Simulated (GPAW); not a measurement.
## Cost against accuracy in the optics of BaF2 (Frankdicksonite)

How far do the settings move the optical read-outs of BaF2 (Frankdicksonite)?

Calculated with GPAW 26.7.0; DFT, PBE, plane-wave PAW (GPAW data sets), scalar-relativistic, RPA, optical limit.

Most raw output is cut from this account.

### 1. The structure

The structure is cubic, space group Fm-3m (No. 225). The conventional cell has a = 6.200 Å, b = 6.200 Å, c = 6.200 Å, α = 90.00°, β = 90.00°, γ = 90.00°. Nearest to Ba lie 8 F at 2.68 Å. F has 4 Ba at 2.68 Å nearest. Farther neighbours and most contacts between anions are not listed.

Coordinates:

```cif
data_structure
_symmetry_space_group_name_H-M 'P 1'
_symmetry_Int_Tables_number 1
_cell_length_a 4.3841
_cell_length_b 4.3841
_cell_length_c 4.3841
_cell_angle_alpha 60.000
_cell_angle_beta 60.000
_cell_angle_gamma 60.000
_cell_volume 59.58
loop_
_atom_site_label
_atom_site_type_symbol
_atom_site_fract_x
_atom_site_fract_y
_atom_site_fract_z
_atom_site_occupancy
Ba1 Ba 0.00000 0.00000 0.00000 1
F2 F 0.75000 0.75000 0.75000 1
F3 F 0.25000 0.25000 0.25000 1
```

### 2. Ground state

First the ground state: is it a metal or has it a gap?

This step: DFT, PBE, plane-wave PAW (GPAW data sets), scalar-relativistic, ground state (GPAW 26.7.0).

Contents of gs.py:

```python
from ase import Atoms
from ase.dft.bandgap import bandgap
from gpaw import GPAW, PW, FermiDirac

atoms = Atoms(['Ba', 'F', 'F'],
              cell=[[0.000000000000, 3.100050000000, 3.100050000000],
                    [3.100050000000, 0.000000000000, 3.100050000000],
                    [3.100050000000, 3.100050000000, 0.000000000000]],
              scaled_positions=[[0.000000000000, 0.000000000000, 0.000000000000],
                                [0.750000000000, 0.750000000000, 0.750000000000],
                                [0.250000000000, 0.250000000000, 0.250000000000]],
              pbc=[True, True, True])
atoms.calc = GPAW(mode=PW(500), xc='PBE', kpts={'size': (6, 6, 6), 'gamma': True},
                  occupations=FermiDirac(0.05), maxiter=150, txt='gs.txt')
print('energy (eV)', atoms.get_potential_energy())
print('Fermi level (eV)', atoms.calc.get_fermi_level())
print('valence electrons', atoms.calc.get_number_of_electrons())
print('gap (eV)', bandgap(atoms.calc, output=None)[0])
print('direct gap (eV)', bandgap(atoms.calc, direct=True, output=None)[0])
atoms.calc.write('gs.gpw')
```

Run with:

```bash
$ OMP_NUM_THREADS=1 python gs.py
```

Run time: 6.2 s. Hardware: 1 thread of Arm Neoverse V2, shared host; peak memory 0.14 GiB.

Numbers from this step:

| Quantity | Value |
| --- | --- |
| energy | -16.80 eV |
| Fermi energy | 4.036 eV |
| gap on the k-mesh | 6.796 eV |
| direct gap on the mesh | 6.861 eV |
| electrons | 24 |

There is a gap, 6.80 eV on this mesh (points off the mesh can give less), so no carriers' term is needed.

### 3. Bands for the response

The response needs many more empty bands than the density does.

This step: DFT, PBE, plane-wave PAW (GPAW data sets), scalar-relativistic, bands at fixed density (GPAW 26.7.0).

Contents of nscf.py:

```python
from ase.dft.bandgap import bandgap
from gpaw import GPAW, FermiDirac

calc = GPAW('gs.gpw').fixed_density(kpts={'size': (8, 8, 8), 'gamma': True}, nbands=47, convergence={'bands': 41},
                                    occupations=FermiDirac(0.001), txt='nscf.txt')
print('gap (eV)', bandgap(calc, output=None)[0])
print('direct gap (eV)', bandgap(calc, direct=True, output=None)[0])
print('top band over the Fermi level (eV)', min(calc.get_eigenvalues(kpt=k)[40] for k in range(len(calc.get_ibz_k_points()))) - calc.get_fermi_level())
calc.write('full.gpw', mode='all')
```

Run with:

```bash
$ OMP_NUM_THREADS=1 python nscf.py
```

Run time: 43 s. Hardware: 1 thread; peak memory 0.19 GiB.

Numbers from this step:

| Item | Value |
| --- | --- |
| gap on the k-mesh | 6.783 eV |

### 4. Dielectric function, RPA

Local fields let the induced charge screen the field inside the cell, which as a rule lowers ε, most along directions where the density is uneven.

This step: DFT, PBE, plane-wave PAW (GPAW data sets), scalar-relativistic, RPA, optical limit (GPAW 26.7.0).

Contents of df.py:

```python
from gpaw.response.df import DielectricFunction

df = DielectricFunction('full.gpw', frequencies={'type': 'nonlinear', 'domega0': 0.03, 'omega2': 8},
                        ecut=50,
                        eta=0.15,
                        nbands=41,
                        txt='df.txt')
for direction in ['x']:
    df.get_dielectric_function(xc='RPA', direction=direction, filename=f'df_{direction}.csv')
```

Run with:

```bash
$ OMP_NUM_THREADS=1 python df.py
```

It took 7.6 s on 1 thread; peak memory 0.3 GiB.

Numbers from this step:

```
electronic dielectric constant ε∞, mean over x, y and z (by symmetry where fewer were run) : 2.242
main peak of Im epsilon, first axis                                                        : 9.799 eV
```

The Im ε, E ∥ x has structure finer than the step of the table below, so its rows give means over 0.5 eV, whole bins alone (the curve runs from 0 to 14.0 eV). Peaks (eV: height): 9.82: 3.79, 11.94: 2.38.

Values under the direct gap are tails of Lorentzian lines. Table of Im ε, E ∥ x by photon energy; means over each step:

```csv
photon energy (eV),"Im ε, E ∥ x"
0.5,0.00126
1.0,0.00255
1.5,0.00392
2.0,0.00542
2.5,0.00710
3.0,0.00904
3.5,0.0114
4.0,0.0143
4.5,0.0180
5.0,0.0231
5.5,0.0306
6.0,0.0433
6.5,0.0754
7.0,0.228
7.5,0.460
8.0,0.817
8.5,1.03
9.0,1.61
9.5,3.05
10.0,3.35
10.5,2.93
11.0,2.01
11.5,1.73
12.0,2.16
12.5,1.30
13.0,0.654
13.5,0.413
```

### 5. Scissors of 0.4 eV

The gap is opened by hand; the transitions move up and the static response falls.

df.py: that of step 4 with these lines changed.

```diff
@@ -6,2 +6,3 @@
                         nbands=41,
+                        eshift=0.4,
                         txt='df.txt')
```

Run with:

```bash
$ OMP_NUM_THREADS=1 python df.py
```

Run time: 7.6 s. Hardware: 1 thread; peak memory 0.3 GiB.

Numbers from this step:

- electronic dielectric constant ε∞, mean over x, y and z (by symmetry where fewer were run): 2.207
- main peak of Im epsilon, first axis: 10.20 eV

The Im ε has structure finer than the step of the table below, so its rows give means over 0.5 eV, whole bins alone (the curve runs from 0 to 14.0 eV). Peaks (eV: height): base run 9.82: 3.79, 11.94: 2.38; scissors of 0.4 eV 10.24: 3.77, 12.34: 2.38.

The runs together. The Im ε by photon energy; means over each step:

| photon energy (eV) | base run | scissors of 0.4 eV |
| --- | --- | --- |
| 0.5 | 0.00126 | 0.00112 |
| 1.0 | 0.00255 | 0.00228 |
| 1.5 | 0.00392 | 0.00349 |
| 2.0 | 0.00542 | 0.00481 |
| 2.5 | 0.00710 | 0.00627 |
| 3.0 | 0.00904 | 0.00795 |
| 3.5 | 0.0114 | 0.00991 |
| 4.0 | 0.0143 | 0.0123 |
| 4.5 | 0.0180 | 0.0153 |
| 5.0 | 0.0231 | 0.0192 |
| 5.5 | 0.0306 | 0.0246 |
| 6.0 | 0.0433 | 0.0328 |
| 6.5 | 0.0754 | 0.0473 |
| 7.0 | 0.228 | 0.0909 |
| 7.5 | 0.460 | 0.289 |
| 8.0 | 0.817 | 0.514 |
| 8.5 | 1.03 | 0.867 |
| 9.0 | 1.61 | 1.11 |
| 9.5 | 3.05 | 1.82 |
| 10.0 | 3.35 | 3.32 |
| 10.5 | 2.93 | 3.19 |
| 11.0 | 2.01 | 2.83 |
| 11.5 | 1.73 | 1.84 |
| 12.0 | 2.16 | 1.86 |
| 12.5 | 1.30 | 2.02 |
| 13.0 | 0.654 | 1.17 |
| 13.5 | 0.413 | 0.577 |

ε∞ goes from 2.24 to 2.21 and the main peak goes from 9.80 to 10.2 eV, at about the same cost with the bands' step included (this step alone took 7.6 s, against 7.6 s).

### 6. Scissors of 0.8 eV

df.py: that of step 5 with these lines changed.

```diff
@@ -6,3 +6,3 @@
                         nbands=41,
-                        eshift=0.4,
+                        eshift=0.8,
                         txt='df.txt')
```

Run with:

```bash
$ OMP_NUM_THREADS=1 python df.py
```

The job ended after 7.5 s (1 thread; peak memory 0.3 GiB).

Read-outs, printed or worked out from the files:

- electronic dielectric constant ε∞, mean over x, y and z (by symmetry where fewer were run): 2.173
- main peak of Im epsilon, first axis: 10.60 eV

The Im ε has structure finer than the step of the table below, so its rows give means over 0.5 eV, whole bins alone (the curve runs from 0 to 14.0 eV). Peaks (eV: height): base run 9.82: 3.79, 11.94: 2.38; scissors of 0.8 eV 10.59: 3.80, 12.75: 2.37.

The runs together. The Im ε by photon energy; means over each step:

| photon energy (eV) | base run | scissors of 0.8 eV |
| --- | --- | --- |
| 0.5 | 0.00126 | 0.00101 |
| 1.0 | 0.00255 | 0.00204 |
| 1.5 | 0.00392 | 0.00313 |
| 2.0 | 0.00542 | 0.00430 |
| 2.5 | 0.00710 | 0.00558 |
| 3.0 | 0.00904 | 0.00703 |
| 3.5 | 0.0114 | 0.00872 |
| 4.0 | 0.0143 | 0.0107 |
| 4.5 | 0.0180 | 0.0132 |
| 5.0 | 0.0231 | 0.0163 |
| 5.5 | 0.0306 | 0.0204 |
| 6.0 | 0.0433 | 0.0263 |
| 6.5 | 0.0754 | 0.0353 |
| 7.0 | 0.228 | 0.0521 |
| 7.5 | 0.460 | 0.111 |
| 8.0 | 0.817 | 0.339 |
| 8.5 | 1.03 | 0.594 |
| 9.0 | 1.61 | 0.906 |
| 9.5 | 3.05 | 1.21 |
| 10.0 | 3.35 | 2.09 |
| 10.5 | 2.93 | 3.46 |
| 11.0 | 2.01 | 3.07 |
| 11.5 | 1.73 | 2.67 |
| 12.0 | 2.16 | 1.73 |
| 12.5 | 1.30 | 2.02 |
| 13.0 | 0.654 | 1.83 |
| 13.5 | 0.413 | 1.02 |

ε∞ goes from 2.24 to 2.17 and the main peak goes from 9.80 to 10.6 eV, at about the same cost with the bands' step included (this step alone took 7.5 s, against 7.6 s).

### 7. Scissors of 1.2 eV

A scissors shift moves all empty bands up rigidly, as a cheap stand-in for the quasiparticle correction.

df.py: that of step 6 with these lines changed.

```diff
@@ -6,3 +6,3 @@
                         nbands=41,
-                        eshift=0.8,
+                        eshift=1.2,
                         txt='df.txt')
```

Run with:

```bash
$ OMP_NUM_THREADS=1 python df.py
```

Elapsed: 7.6 s, on 1 thread; peak memory 0.3 GiB.

Numbers from this step:

| Item | Value |
| --- | --- |
| electronic dielectric constant ε∞, mean over x, y and z (by symmetry where fewer were run) | 2.142 |
| main peak of Im epsilon, first axis | 11.00 eV |

The Im ε has structure finer than the step of the table below, so its rows give means over 0.5 eV, whole bins alone (the curve runs from 0 to 14.0 eV). Peaks (eV: height): base run 9.82: 3.79, 11.94: 2.38; scissors of 1.2 eV 11.03: 3.77, 13.08: 2.38.

The runs together. The Im ε by photon energy; means over each step:

```
photon energy (eV)  base run  scissors of 1.2 eV
               0.5   0.00126              9.1e-4
               1.0   0.00255             0.00184
               1.5   0.00392             0.00282
               2.0   0.00542             0.00386
               2.5   0.00710             0.00500
               3.0   0.00904             0.00627
               3.5    0.0114             0.00772
               4.0    0.0143             0.00943
               4.5    0.0180              0.0115
               5.0    0.0231              0.0140
               5.5    0.0306              0.0173
               6.0    0.0433              0.0217
               6.5    0.0754              0.0280
               7.0     0.228              0.0380
               7.5     0.460              0.0581
               8.0     0.817               0.136
               8.5      1.03               0.383
               9.0      1.61               0.681
               9.5      3.05               0.943
              10.0      3.35                1.33
              10.5      2.93                2.39
              11.0      2.01                3.49
              11.5      1.73                3.02
              12.0      2.16                2.46
              12.5      1.30                1.66
              13.0     0.654                2.16
              13.5     0.413                1.63
```

ε∞ goes from 2.24 to 2.14 and the main peak goes from 9.80 to 11.0 eV, at about the same cost with the bands' step included (this step alone took 7.6 s, against 7.6 s).

### 8. Scissors of 1.6 eV

df.py: that of step 7 with these lines changed.

```diff
@@ -6,3 +6,3 @@
                         nbands=41,
-                        eshift=1.2,
+                        eshift=1.6,
                         txt='df.txt')
```

Run with:

```bash
$ OMP_NUM_THREADS=1 python df.py
```

The job ended after 7.6 s (1 thread; peak memory 0.3 GiB).

Numbers from this step:

- electronic dielectric constant ε∞, mean over x, y and z (by symmetry where fewer were run): 2.113
- main peak of Im epsilon, first axis: 11.40 eV

The Im ε has structure finer than the step of the table below, so its rows give means over 0.5 eV, whole bins alone (the curve runs from 0 to 14.0 eV). Peaks (eV: height): base run 9.82: 3.79, 11.94: 2.38; scissors of 1.6 eV 11.40: 3.80, 13.51: 2.39.

The runs together. Table of Im ε by photon energy; means over each step:

| photon energy (eV) | base run | scissors of 1.6 eV |
| --- | --- | --- |
| 0.5 | 0.00126 | 8.3e-4 |
| 1.0 | 0.00255 | 0.00167 |
| 1.5 | 0.00392 | 0.00255 |
| 2.0 | 0.00542 | 0.00348 |
| 2.5 | 0.00710 | 0.00450 |
| 3.0 | 0.00904 | 0.00562 |
| 3.5 | 0.0114 | 0.00689 |
| 4.0 | 0.0143 | 0.00836 |
| 4.5 | 0.0180 | 0.0101 |
| 5.0 | 0.0231 | 0.0122 |
| 5.5 | 0.0306 | 0.0149 |
| 6.0 | 0.0433 | 0.0183 |
| 6.5 | 0.0754 | 0.0230 |
| 7.0 | 0.228 | 0.0298 |
| 7.5 | 0.460 | 0.0410 |
| 8.0 | 0.817 | 0.0658 |
| 8.5 | 1.03 | 0.173 |
| 9.0 | 1.61 | 0.423 |
| 9.5 | 3.05 | 0.755 |
| 10.0 | 3.35 | 0.981 |
| 10.5 | 2.93 | 1.46 |
| 11.0 | 2.01 | 2.71 |
| 11.5 | 1.73 | 3.47 |
| 12.0 | 2.16 | 2.99 |
| 12.5 | 1.30 | 2.23 |
| 13.0 | 0.654 | 1.66 |
| 13.5 | 0.413 | 2.21 |

ε∞ goes from 2.24 to 2.11 and the main peak goes from 9.80 to 11.4 eV, at about the same cost with the bands' step included (this step alone took 7.6 s, against 7.6 s).

### 9. Scissors of 2 eV

df.py: that of step 8 with these lines changed.

```diff
@@ -6,3 +6,3 @@
                         nbands=41,
-                        eshift=1.6,
+                        eshift=2.0,
                         txt='df.txt')
```

Run with:

```bash
$ OMP_NUM_THREADS=1 python df.py
```

Elapsed: 7.5 s, on 1 thread; peak memory 0.3 GiB.

Read-outs, printed or worked out from the files:

| Item | Value |
| --- | --- |
| electronic dielectric constant ε∞, mean over x, y and z (by symmetry where fewer were run) | 2.085 |
| main peak of Im epsilon, first axis | 11.80 eV |

The Im ε has structure finer than the step of the table below, so its rows give means over 0.25 eV, whole bins alone (the curve runs from 0 to 14.0 eV). Peaks (eV: height): base run 9.820: 3.79, 11.944: 2.38; scissors of 2 eV 11.787: 3.79.

The runs together. Table of Im ε by photon energy; means over each step:

```csv
photon energy (eV),base run,scissors of 2 eV
0.25,6.3e-4,3.8e-4
0.50,0.00126,7.5e-4
0.75,0.00189,0.00113
1.00,0.00255,0.00152
1.25,0.00322,0.00191
1.50,0.00392,0.00231
1.75,0.00464,0.00273
2.00,0.00541,0.00316
2.25,0.00622,0.00360
2.50,0.00709,0.00406
2.75,0.00802,0.00455
3.00,0.00903,0.00506
3.25,0.0101,0.00560
3.50,0.0114,0.00618
3.75,0.0127,0.00679
4.00,0.0142,0.00746
4.25,0.0160,0.00817
4.50,0.0180,0.00895
4.75,0.0203,0.00979
5.00,0.0230,0.0107
5.25,0.0263,0.0118
5.50,0.0304,0.0129
5.75,0.0357,0.0142
6.00,0.0428,0.0157
6.25,0.0534,0.0173
6.50,0.0721,0.0193
6.75,0.118,0.0215
7.00,0.205,0.0243
7.25,0.402,0.0275
7.50,0.422,0.0316
7.75,0.639,0.0369
8.00,0.836,0.0440
8.25,0.916,0.0545
8.50,1.02,0.0733
8.75,1.24,0.119
9.00,1.61,0.207
9.25,2.16,0.400
9.50,3.09,0.426
9.75,3.65,0.641
10.00,3.30,0.837
10.25,3.00,0.919
10.50,2.99,1.03
10.75,2.60,1.24
11.00,1.98,1.62
11.25,1.64,2.17
11.50,1.64,3.09
11.75,2.16,3.65
12.00,2.26,3.31
12.25,1.68,3.00
12.50,1.30,2.99
12.75,0.959,2.60
13.00,0.611,1.98
13.25,0.513,1.65
13.50,0.390,1.66
13.75,0.428,2.15
```

ε∞ goes from 2.24 to 2.09 and the main peak goes from 9.80 to 11.8 eV, at about the same cost with the bands' step included (this step alone took 7.5 s, against 7.6 s).

### 10. Runs side by side

Times include the step that made the bands; memory is that of the last step alone.

Times are for 1 thread of Arm Neoverse V2, shared host. The series side by side:

```
no.                       run  electronic dielectric constant ε∞, mean over x, y and z (by symmetry where fewer were run)  main peak of Im epsilon, first axis (eV)  time  memory (GiB)
  1  dielectric function, RPA                                                                                       2.242                                     9.799  51 s           0.3
  2        scissors of 0.4 eV                                                                                       2.207                                     10.20  51 s           0.3
  3        scissors of 0.8 eV                                                                                       2.173                                     10.60  51 s           0.3
  4        scissors of 1.2 eV                                                                                       2.142                                     11.00  51 s           0.3
  5        scissors of 1.6 eV                                                                                       2.113                                     11.40  51 s           0.3
  6          scissors of 2 eV                                                                                       2.085                                     11.80  51 s           0.3
```

### 11. Outcome

| Property | Result |
| --- | --- |
| electronic dielectric constant ε∞, mean over x, y and z (by symmetry where fewer were run) (RPA) | 2.24 |
| main peak of Im epsilon, first axis | 9.80 eV |

In words: ε∞ moves most in “scissors of 2 eV” (-7 %), “scissors of 1.6 eV” (-6 %) and “scissors of 1.2 eV” (-4 %). On the mesh the gap is 6.78 eV and the least direct gap 6.86 eV, so on this mesh the band edges lie at different points. Across the runs of step 10 the electronic dielectric constant ε∞, mean over x, y and z (by symmetry where fewer were run) runs from 2.09 (scissors of 2 eV) to 2.24 (dielectric function, RPA). Excitons and phonon-assisted transitions are missing; PBE gaps are as a rule too small, which pulls the onset down and ε∞ up. Spin-orbit coupling is left out although heavy atoms are present. The sum runs over mesh points, so small or evenly spaced maxima can still be ripples of the mesh. In this version of GPAW the matrix elements of the optical limit are incomplete, which can lower ε − 1 by up to a tenth where first-row anions or d states rule, and shift it by more in d metals.

[Machine, clock and banner lines and Python warnings are left out of the logs.]

[Logs are printed without paths, hosts, clocks, repeated set-up lines and the standing remarks that a program may print on its own settings, such as how far it seeks lower states.]

[Hosts, paths, dates, database ids (printed as entryN), source tags and the programs' standing remarks are cut or masked in the printed files.]
